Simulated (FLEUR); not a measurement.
**ZnFe3C: which magnetic order is lowest**

A self-consistent run ends on one state, which hangs on the start. Several orders of ZnFe3C are started in FLEUR and their energies compared.

Calculated with FLEUR MaX-R8.1; PBE; all-electron FLAPW, Dirac cores, scalar-relativistic bands.

Most raw output is cut from this account.

**1. Starting point**

It takes space group Pm-3m (No. 221, cubic). The conventional cell has a = 3.773 Å, b = 3.773 Å, c = 3.773 Å, α = 90.00°, β = 90.00°, γ = 90.00°. Nearest to Zn lie 12 Fe at 2.67 Å. Nearest to Fe lie 2 C at 1.89 Å and 4 Zn at 2.67 Å and 8 Fe at 2.67 Å. Nearest to C lie 6 Fe at 1.89 Å. Farther neighbours are not listed.

As a file:

```cif
data_structure
_symmetry_space_group_name_H-M 'P 1'
_symmetry_Int_Tables_number 1
_cell_length_a 3.7729
_cell_length_b 3.7729
_cell_length_c 3.7729
_cell_angle_alpha 90.000
_cell_angle_beta 90.000
_cell_angle_gamma 90.000
_cell_volume 53.71
loop_
_atom_site_label
_atom_site_type_symbol
_atom_site_fract_x
_atom_site_fract_y
_atom_site_fract_z
_atom_site_occupancy
Zn1 Zn 0.00000 0.00000 0.00000 1
Fe2 Fe 0.50000 0.00000 0.50000 1
Fe3 Fe 0.00000 0.50000 0.50000 1
Fe4 Fe 0.50000 0.50000 0.00000 1
C5 C 0.50000 0.50000 0.50000 1
```

The cell comes from a database of computed structures and need not be the stable phase.

**2. Start 1: ferro +++**

The parallel start comes first: it shows whether parallel moments hold.

inpgen writes inp.xml from crystal.txt; cutoffs, mixing, functional, smearing and local orbitals are then set in the file. The k list default-1 (kpts.xml, not shown) is a Γ-centred 8×8×8 mesh; where the ranks do not divide the number of points, some are split in two of half the weight.

Contents of inp.xml:

```
<?xml version="1.0" encoding="UTF-8" standalone="no"?>
<fleurInput fleurInputVersion="0.39">
   <comment>
      ZnFe3C
   </comment>
   <calculationSetup>
      <cutoffs Kmax="4.4" Gmax="13.2" GmaxXC="13.2" numbands="0"/>
      <scfLoop itmax="90" minDistance="0.00002" maxIterBroyd="15" imix="Anderson" alpha="0.05" precondParam="0.0" spinf="2.0" sdNocoIR="T"/>
      <coreElectrons ctail="T" frcor="F" kcrel="0" coretail_lmax="0"/>
      <xcFunctional name="pbe" relativisticCorrections="F"/>
      <magnetism jspins="2"/>
      <soc l_soc="F" theta="0.0" phi="0.0" spav="F"/>
      <expertModes spex="0" secvar="F"/>
      <geometryOptimization l_f="F" forcealpha="1.0" forcemix="BFGS" epsdisp="0.00001" epsforce="0.00001"/>
      <ldaU l_linMix="F" mixParam="0.05" spinf="1.0"/>
   </calculationSetup>
   <cell>
      <bzIntegration valenceElectrons="64.0" mode="hist" fermiSmearingEnergy="0.00110248">
         <kPointListSelection listName="default-1"/>
         <xi:include xmlns:xi="http://www.w3.org/2001/XInclude" href="kpts.xml"> </xi:include>
      </bzIntegration>
      <xi:include xmlns:xi="http://www.w3.org/2001/XInclude" href="sym.xml"> </xi:include>
      <bulkLattice scale="1.0">
         <bravaisMatrix>
            <row-1>    7.1297287982420929     0.0000000000000000     0.0000000000000000</row-1>
            <row-2>    0.0000000000000000     7.1297287982420929     0.0000000000000000</row-2>
            <row-3>    0.0000000000000000     0.0000000000000000     7.1297287982420929</row-3>
         </bravaisMatrix>
      </bulkLattice>
   </cell>
   <atomSpecies>
      <species name="Zinc (Zn)" element="Zn" atomicNumber="30">
         <mtSphere radius="2.69" gridPoints="889" logIncrement="0.014"/>
         <atomicCutoffs lmax="10" lnonsphr="8"/>
         <electronConfig flipSpins="F">
            <coreConfig>(1s1/2) (2s1/2) (2p1/2) (2p3/2) (3s1/2) (3p1/2) (3p3/2)</coreConfig>
            <valenceConfig>(4s1/2) (3d3/2) (3d5/2)</valenceConfig>
         </electronConfig>
         <energyParameters s="4" p="4" d="3" f="4"/>
      </species>
      <species name="Iron (Fe) 2.801" element="Fe" atomicNumber="26">
         <mtSphere radius="2.22" gridPoints="735" logIncrement="0.017"/>
         <atomicCutoffs lmax="8" lnonsphr="6"/>
         <electronConfig flipSpins="F">
            <coreConfig>(1s1/2) (2s1/2) (2p1/2) (2p3/2)</coreConfig>
            <valenceConfig>(3s1/2) (3p1/2) (3p3/2) (4s1/2) (3d3/2) (3d5/2)</valenceConfig>
            <stateOccupation state="(3d3/2)" spinUp="1.4005" spinDown="0.9995"/>
            <stateOccupation state="(3d5/2)" spinUp="3.0" spinDown="0.6"/>
         </electronConfig>
         <energyParameters s="4" p="4" d="3" f="4"/>
         <lo type="SCLO" l="0" n="3" eDeriv="0"/>
         <lo type="SCLO" l="1" n="3" eDeriv="0"/>
      </species>
      <species name="Carbon (C)" element="C" atomicNumber="6">
         <mtSphere radius="1.26" gridPoints="417" logIncrement="0.024"/>
         <atomicCutoffs lmax="6" lnonsphr="4"/>
         <electronConfig flipSpins="F">
            <coreConfig>(1s1/2)</coreConfig>
            <valenceConfig>(2s1/2) (2p1/2) (2p3/2)</valenceConfig>
            <stateOccupation state="(2p1/2)" spinUp="0.333333" spinDown="0.333333"/>
            <stateOccupation state="(2p3/2)" spinUp="0.666667" spinDown="0.666667"/>
         </electronConfig>
         <energyParameters s="2" p="2" d="3" f="4"/>
      </species>
   </atomSpecies>
   <atomGroups>
      <atomGroup species="Zinc (Zn)">
         <relPos label="                   1">.0000000000 .0000000000 .0000000000</relPos>
         <force calculate="T" relaxXYZ="TTT"/>
      </atomGroup>
      <atomGroup species="Iron (Fe) 2.801">
         <relPos label="                   2">1.000/2.000 .0000000000 1.000/2.000</relPos>
         <relPos label="                   3">.0000000000 1.000/2.000 1.000/2.000</relPos>
         <relPos label="                   4">1.000/2.000 1.000/2.000 .0000000000</relPos>
         <force calculate="T" relaxXYZ="TTT"/>
      </atomGroup>
      <atomGroup species="Carbon (C)">
         <relPos label="                   5">1.000/2.000 1.000/2.000 1.000/2.000</relPos>
         <force calculate="T" relaxXYZ="TTT"/>
      </atomGroup>
   </atomGroups>
   <output dos="F" band="F" slice="F">
      <bandDOS minEnergy="-.5*Htr" maxEnergy="0.5*Htr" sigma="0.015" storeEVData="T"/>
      <plotting iplot="0" polar="F">
         <plot TwoD="T" vec1="  1.0  0.0  0.0" vec2="  0.0  1.0  0.0" vec3="  0.0  0.0  1.0" zero="  0.0  0.0  0.0" file="plot"/>
      </plotting>
      <moessbauerParams electricFieldGradient="F" isomerShift="F" coreHyperfine="F" valenceHyperfine="F"/>
   </output>
</fleurInput>
```

Contents of crystal.txt:

```
ZnFe3C
&input film=F cartesian=F /
3.77289000000  0.00000000000  0.00000000000
0.00000000000  3.77289000000  0.00000000000
0.00000000000  0.00000000000  3.77289000000
1.8897261246
1.0 1.0 1.0

5
30 0.00000000000  0.00000000000  0.00000000000
26 0.50000000000  0.00000000000  0.50000000000 : 2.801
26 0.00000000000  0.50000000000  0.50000000000 : 2.801
26 0.50000000000  0.50000000000  0.00000000000 : 2.801
6 0.50000000000  0.50000000000  0.50000000000

&kpt div1=8 div2=8 div3=8 gamma=T /
```

The run is started by

```bash
OMP_NUM_THREADS=1 inpgen -f crystal.txt > inpgen.log  # inp.xml is then edited as shown
OMP_NUM_THREADS=1 mpirun -n 4 fleur_MPI > fleur.log
```

Run time: 2 min. Hardware: 4 MPI ranks of Arm Neoverse V1, shared host; peak memory 0.29 GiB.

Spin moment in the muffin-tin sphere by atom:

| atom | spin moment in the muffin-tin sphere (μB) |
| --- | --- |
| Zn1 | -0.11 |
| Fe2 | 1.47 |
| Fe3 | 1.47 |
| Fe4 | 1.47 |
| C5 | -0.08 |

This step gave:

- free energy: -153816.0823 eV
- program's band gap on this mesh (in a metal only a level spacing): 0.002111 eV
- magnetization: 4.089 μB
- final state: ferromagnetic, with opposed induced moments

After 38 cycles the largest moment stands at 1.47 μB.

**3. Run 2 (ferri ++-)**

An opposed order shows whether neighbours prefer unlike signs.

Edit inp.xml of step 2 so:

```diff
@@ -53,2 +53,15 @@
       </species>
+      <species name="Iron (Fe) -2.801" element="Fe" atomicNumber="26">
+         <mtSphere radius="2.22" gridPoints="735" logIncrement="0.017"/>
+         <atomicCutoffs lmax="8" lnonsphr="6"/>
+         <electronConfig flipSpins="F">
+            <coreConfig>(1s1/2) (2s1/2) (2p1/2) (2p3/2)</coreConfig>
+            <valenceConfig>(3s1/2) (3p1/2) (3p3/2) (4s1/2) (3d3/2) (3d5/2)</valenceConfig>
+            <stateOccupation state="(3d3/2)" spinUp="0.9995" spinDown="1.4005"/>
+            <stateOccupation state="(3d5/2)" spinUp="0.6" spinDown="3.0"/>
+         </electronConfig>
+         <energyParameters s="4" p="4" d="3" f="4"/>
+         <lo type="SCLO" l="0" n="3" eDeriv="0"/>
+         <lo type="SCLO" l="1" n="3" eDeriv="0"/>
+      </species>
       <species name="Carbon (C)" element="C" atomicNumber="6">
@@ -73,2 +86,5 @@
          <relPos label="                   3">.0000000000 1.000/2.000 1.000/2.000</relPos>
+         <force calculate="T" relaxXYZ="TTT"/>
+      </atomGroup>
+      <atomGroup species="Iron (Fe) -2.801">
          <relPos label="                   4">1.000/2.000 1.000/2.000 .0000000000</relPos>
```

Edit crystal.txt of step 2 so:

```diff
@@ -12,3 +12,3 @@
 26 0.00000000000  0.50000000000  0.50000000000 : 2.801
-26 0.50000000000  0.50000000000  0.00000000000 : 2.801
+26 0.50000000000  0.50000000000  0.00000000000 : -2.801
 6 0.50000000000  0.50000000000  0.50000000000
```

Run time: 9.4 min. Hardware: 4 MPI ranks; peak memory 0.36 GiB.

The run stopped without converging, so none of its numbers is a property of the system.

After 90 cycles the density distance stands at 0.74 me/bohr³, above the threshold of 2e-05.

**4. Order 3, typed as no spin polarisation**

Without spin polarisation no moment can form, so the difference from the other runs is what forming moments gains.

Edit inp.xml of step 3 so:

```diff
@@ -10,3 +10,3 @@
       <xcFunctional name="pbe" relativisticCorrections="F"/>
-      <magnetism jspins="2"/>
+      <magnetism jspins="1"/>
       <soc l_soc="F" theta="0.0" phi="0.0" spav="F"/>
@@ -40,3 +40,3 @@
       </species>
-      <species name="Iron (Fe) 2.801" element="Fe" atomicNumber="26">
+      <species name="Iron (Fe)" element="Fe" atomicNumber="26">
          <mtSphere radius="2.22" gridPoints="735" logIncrement="0.017"/>
@@ -46,17 +46,4 @@
             <valenceConfig>(3s1/2) (3p1/2) (3p3/2) (4s1/2) (3d3/2) (3d5/2)</valenceConfig>
-            <stateOccupation state="(3d3/2)" spinUp="1.4005" spinDown="0.9995"/>
-            <stateOccupation state="(3d5/2)" spinUp="3.0" spinDown="0.6"/>
-         </electronConfig>
-         <energyParameters s="4" p="4" d="3" f="4"/>
-         <lo type="SCLO" l="0" n="3" eDeriv="0"/>
-         <lo type="SCLO" l="1" n="3" eDeriv="0"/>
-      </species>
-      <species name="Iron (Fe) -2.801" element="Fe" atomicNumber="26">
-         <mtSphere radius="2.22" gridPoints="735" logIncrement="0.017"/>
-         <atomicCutoffs lmax="8" lnonsphr="6"/>
-         <electronConfig flipSpins="F">
-            <coreConfig>(1s1/2) (2s1/2) (2p1/2) (2p3/2)</coreConfig>
-            <valenceConfig>(3s1/2) (3p1/2) (3p3/2) (4s1/2) (3d3/2) (3d5/2)</valenceConfig>
-            <stateOccupation state="(3d3/2)" spinUp="0.9995" spinDown="1.4005"/>
-            <stateOccupation state="(3d5/2)" spinUp="0.6" spinDown="3.0"/>
+            <stateOccupation state="(3d3/2)" spinUp="1.200000" spinDown="1.200000"/>
+            <stateOccupation state="(3d5/2)" spinUp="1.800000" spinDown="1.800000"/>
          </electronConfig>
@@ -83,8 +70,5 @@
       </atomGroup>
-      <atomGroup species="Iron (Fe) 2.801">
+      <atomGroup species="Iron (Fe)">
          <relPos label="                   2">1.000/2.000 .0000000000 1.000/2.000</relPos>
          <relPos label="                   3">.0000000000 1.000/2.000 1.000/2.000</relPos>
-         <force calculate="T" relaxXYZ="TTT"/>
-      </atomGroup>
-      <atomGroup species="Iron (Fe) -2.801">
          <relPos label="                   4">1.000/2.000 1.000/2.000 .0000000000</relPos>
```

Contents of crystal.txt:

```
ZnFe3C
&input film=F cartesian=F /
3.77289000000  0.00000000000  0.00000000000
0.00000000000  3.77289000000  0.00000000000
0.00000000000  0.00000000000  3.77289000000
1.8897261246
1.0 1.0 1.0

5
30 0.00000000000  0.00000000000  0.00000000000
26 0.50000000000  0.00000000000  0.50000000000
26 0.00000000000  0.50000000000  0.50000000000
26 0.50000000000  0.50000000000  0.00000000000
6 0.50000000000  0.50000000000  0.50000000000

&kpt div1=8 div2=8 div3=8 gamma=T /
```

Elapsed: 37 s, on 4 MPI ranks; peak memory 0.24 GiB.

Read from the output:

| Property | Result |
| --- | --- |
| free energy | -153815.5158 eV |
| program's band gap on this mesh (in a metal only a level spacing) | 3.22e-4 eV |
| final state | non-magnetic (no spin polarisation) |

It lies 189 meV a seeded atom over the first start.

**5. Ranking**

Free energies are divided by the number of seeded atoms.

Orders:

| start | final state | typed order kept | energy over the lowest (meV a seeded atom) | largest sphere moment (μB) | net moment (μB a primitive cell) | mesh matched | CPU time (s) |
| --- | --- | --- | --- | --- | --- | --- | --- |
| ferro +++ | ferromagnetic, with opposed induced moments | yes | 0 | 1.47 | 4.089 | yes | 483.3 |
| no spin polarisation | non-magnetic | - | 188.8 | 0 | 0 | yes | 149.5 |

**6. Summary of results**

```
lower run                          : with moments
largest site spin moment           : 1.47 μB
next finished state                : non-magnetic, 189 meV a seeded atom higher
energy gained by spin polarisation : 189 meV a seeded atom
```

**Reading.** No opposed order could be compared. The parallel start holds moments up to 1.47 μB. 1 start gave no converged result and is missing from the ranking; where cut off, the energy had nearly settled 136 meV a seeded atom over the lowest. No antiferromagnetic order was obtained, so the session says nothing on how the moments order.

[Logs and program files are shortened in this print: banners, set-up blocks, solver, clock and traceback lines can be left out without a mark of their own.]

[Logs are printed without paths, hosts, clocks, repeated set-up lines and the standing remarks that a program may print on its own settings, such as how far it seeks lower states.]

[Hosts, paths, dates, database ids (printed as entryN), source tags and the programs' standing remarks are cut or masked in the printed files.]

[Where a cell is said to come from a database of computed structures, the database is the Materials Project.]
